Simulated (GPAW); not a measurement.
# KBr (Pm-3m): G0W0 with GPAW, start to end

Wanted: ground state, empty states, screening and self-energy for KBr (Pm-3m).

Calculated with GPAW 26.7.0; LDA and many-body steps on it, plane waves.

Report form: the programs' logs are mostly left out.

## (1) Starting point

The structure is cubic, space group Pm-3m (No. 221). Conventional cell: a = 4.043 Å, b = 4.043 Å, c = 4.043 Å, α = 90.00°, β = 90.00°, γ = 90.00°. K has 8 Br at 3.50 Å nearest. Br has 8 K at 3.50 Å nearest. Farther neighbours and most contacts between anions are not listed.

Structure file:

```cif
data_structure
_symmetry_space_group_name_H-M 'P 1'
_symmetry_Int_Tables_number 1
_cell_length_a 4.0435
_cell_length_b 4.0435
_cell_length_c 4.0435
_cell_angle_alpha 90.000
_cell_angle_beta 90.000
_cell_angle_gamma 90.000
_cell_volume 66.11
loop_
_atom_site_label
_atom_site_type_symbol
_atom_site_fract_x
_atom_site_fract_y
_atom_site_fract_z
_atom_site_occupancy
K1 K 0.00000 0.00000 0.00000 1
Br2 Br 0.50000 0.50000 0.50000 1
```

The cell and positions are those that the Materials Project relaxed with its own functionals (PBE, PBE+U or r2SCAN), kept fixed. This is not the form that KBr usually takes at ambient conditions.

## (2) Ground state

This step: GPAW 26.7.0; DFT, LDA, plane waves, PAW.

The ground-state density comes first.

run.py

```python
import json
import numpy as np
from gpaw.mpi import world
from ase import Atoms
from gpaw import GPAW, PW, FermiDirac

atoms = Atoms(['K', 'Br'],
    cell=[[4.0434990000, 0.0000000000, 0.0000000000],
      [0.0000000000, 4.0434990000, 0.0000000000],
      [0.0000000000, 0.0000000000, 4.0434990000]],
    scaled_positions=[[0.0000000000, 0.0000000000, 0.0000000000],
      [0.5000000000, 0.5000000000, 0.5000000000]],
    pbc=(True, True, True))
calc = GPAW(mode=PW(450),
    xc='LDA',
    kpts={'size': (6, 6, 6), 'gamma': True},
    occupations=FermiDirac(0.001),
    nbands=-7,
    convergence={'density': 1e-6, 'bands': -3},
    maxiter=100,
    txt='gs.txt')
atoms.calc = calc
res = {'energy': atoms.get_potential_energy()}
kpts = calc.get_ibz_k_points()
res['kpts'] = kpts
res['eigenvalues'] = [calc.get_eigenvalues(kpt=k) for k in range(len(kpts))]
res['n_electrons'] = calc.get_number_of_electrons()
calc.write('gs.gpw')

if world.rank == 0:
    with open('result.json', 'w') as f:
        json.dump(res, f, default=lambda x: x.tolist())
```

Started as:

```console
> mpirun -n 4 gpaw python run.py
```

Elapsed: 3.3 s, on 4 MPI ranks of Arm Neoverse V2, shared host; peak memory 0.58 GiB.

This step gave:

```yaml
total_energy: -6.865 eV
gap: 3.479 eV
k_of_the_valence_top: 0.5, 0.5, 0
k_of_the_conduction_bottom: 0, 0, 0
least_direct_gap: 3.748 eV
```

The gap is indirect, with the least direct gap 0.27 eV higher.

## (3) Empty states on the mesh, 4×4×4 mesh, 160 bands

The sums over transitions need many empty states on a uniform mesh; this step solves for them.

run.py

```python
import json
import numpy as np
from gpaw.mpi import world
from gpaw import GPAW

calc = GPAW('gs.gpw').fixed_density(kpts={'size': (4, 4, 4), 'gamma': True},
    parallel={'domain': 1, 'band': 1},
    txt='nscf.txt')
calc.diagonalize_full_hamiltonian(nbands=160)
calc.write('full.gpw', mode='all')
res = {}
kpts = calc.get_ibz_k_points()
res['kpts'] = kpts
res['eigenvalues'] = [calc.get_eigenvalues(kpt=k) for k in range(len(kpts))]
res['n_electrons'] = calc.get_number_of_electrons()

if world.rank == 0:
    with open('result.json', 'w') as f:
        json.dump(res, f, default=lambda x: x.tolist())
```

Started as:

```console
> mpirun -n 4 gpaw python run.py
```

Elapsed: 12 s, on 4 MPI ranks; peak memory 1.2 GiB; 46 s of CPU time.

Numbers from this step:

```
gap                                                           : 3.479 eV
k of the valence top                                          : 0.5, 0.5, 0
k of the conduction bottom                                    : 0, 0, 0
least direct gap                                              : 3.748 eV
k points computed                                             : 10
lowest point of the top converged band, above the valence top : 93.8178 eV
```

On this mesh the gap is 3.479 eV.

## (4) Screening and self-energy, 4×4×4 mesh, 150 bands, screening to 100 eV

G0W0 replaces the xc potential by the self-energy, built once from these orbitals. Only a window of levels is corrected, while the sums run over the empty bands that the input names.

This step: G0W0 on LDA, plane waves, PAW.

run.py

```python
import json
import numpy as np
from gpaw.mpi import world
from gpaw.response.g0w0 import G0W0

gw = G0W0('full.gpw',
    filename='gw',
    kpts=[0, 7],
    bands=(6, 10),
    ecut=100,
    nbands=150,
    integrate_gamma='WS',
    ppa=True)
gw.calculate()
res = {mode: {k: v for k, v in r.items() if k != 'sigma_eskwn'}
       for mode, r in gw.all_results.items()}

if world.rank == 0:
    with open('result.json', 'w') as f:
        json.dump(res, f, default=lambda x: x.tolist())
```

Started as:

```console
> mpirun -n 4 gpaw python run.py
```

It took 23 s on 4 MPI ranks; peak memory 1 GiB; 91 s of CPU time.

Numbers from this step:

| Quantity | Value |
| --- | --- |
| G0W0 gap on the points computed | 5.918 eV |
| least direct G0W0 gap on the computed points | 6.228 eV |
| Z at the valence top | 0.8148 |
| Z at the conduction bottom | 0.8606 |
| starting gap on the mesh | 3.479 eV |
| k of the valence top | 0.5, 0.5, 0 |
| k of the conduction bottom | 0, 0, 0 |

The gap on the mesh goes from 3.48 eV to 5.92 eV, a correction of +2.44 eV.

Limits: finite bands, cutoff and mesh; no spin-orbit coupling; coarse k mesh. v1 is the top filled band, c1 the lowest empty one. The levels before and after the correction (eV, zero at the valence-band top of each column):

```csv
,conduction bottom,valence top
Kohn-Sham,3.48,0.00
G0W0,5.92,0.00
```

|  | level | energy (eV) |
| --- | --- | --- |
| Kohn-Sham | Γ v2-v1 | -0.269 |
| Kohn-Sham | Γ c1 | 3.479 |
| Kohn-Sham | Γ c2 | 5.591 |
| Kohn-Sham | (0.5 0.5 0) v2 | -1.422 |
| Kohn-Sham | (0.5 0.5 0) v1 | 0.000 |
| Kohn-Sham | (0.5 0.5 0) c1 | 4.914 |
| Kohn-Sham | (0.5 0.5 0) c2 | 6.237 |
| G0W0 | Γ v2-v1 | -0.310 |
| G0W0 | Γ c1 | 5.918 |
| G0W0 | Γ c2 | 8.411 |
| G0W0 | (0.5 0.5 0) v2 | -1.644 |
| G0W0 | (0.5 0.5 0) v1 | 0.000 |
| G0W0 | (0.5 0.5 0) c1 | 7.489 |
| G0W0 | (0.5 0.5 0) c2 | 9.216 |

## (5) Where the time went

Times are wall times on 4 MPI ranks of Arm Neoverse V2, shared host, good to a factor of about two.

| step | time | share | memory (GiB) |
| --- | --- | --- | --- |
| ground state | 3.3 s | 9 % | 0.58 |
| empty states on the mesh | 12 s | 31 % | 1.2 |
| screening and self-energy | 23 s | 61 % | 1.0 |

## (6) Summary of results

| Item | Value |
| --- | --- |
| LDA gap | 3.48 eV, indirect |
| G0W0 gap on the mesh | 5.92 eV |
| GW settings | 4×4×4 mesh, 150 bands, screening to 100 eV, Godby-Needs plasmon pole |
| known limits | not at the basis limit; no spin-orbit coupling; coarse k mesh |

G0W0 moves the gap on the mesh from 3.48 eV to 5.92 eV (+2.44 eV), with Z of 0.81 and 0.86 at the edges. Only 2 of the mesh's irreducible points were corrected, so a valley elsewhere could overtake. The dearest step here is «screening and self-energy». Bands and cutoff are finite, so the gap is not at the basis limit. The miss can reach some tenths of an eV and take either sign; the mesh is an error of its own. These stock PAW sets were not made for GW; the filled d or f shell of Br lies in the frozen core, which bears on start and correction. In the G0W0 run levels were corrected at 2 k points alone, so a gap called «on the mesh» is the least over those, and an edge elsewhere would be missed. The 4×4×4 mesh is coarse for this cell, which bears on the long-range parts of exchange and screening. The many-body steps are scalar-relativistic: spin-orbit coupling is not in them.

[Paths, hosts, dates, memory and timing lines, banners, echoed tables and standing remarks are left out of the program output.]

[Logs are printed without paths, hosts, clocks, repeated set-up lines and the standing remarks that a program may print on its own settings, such as how far it seeks lower states.]

[Runs of the session that timed out or met a known fault of the program may be left out.]

[Hosts, paths, dates, database ids (printed as entryN), source tags and the programs' standing remarks are cut or masked in the printed files.]
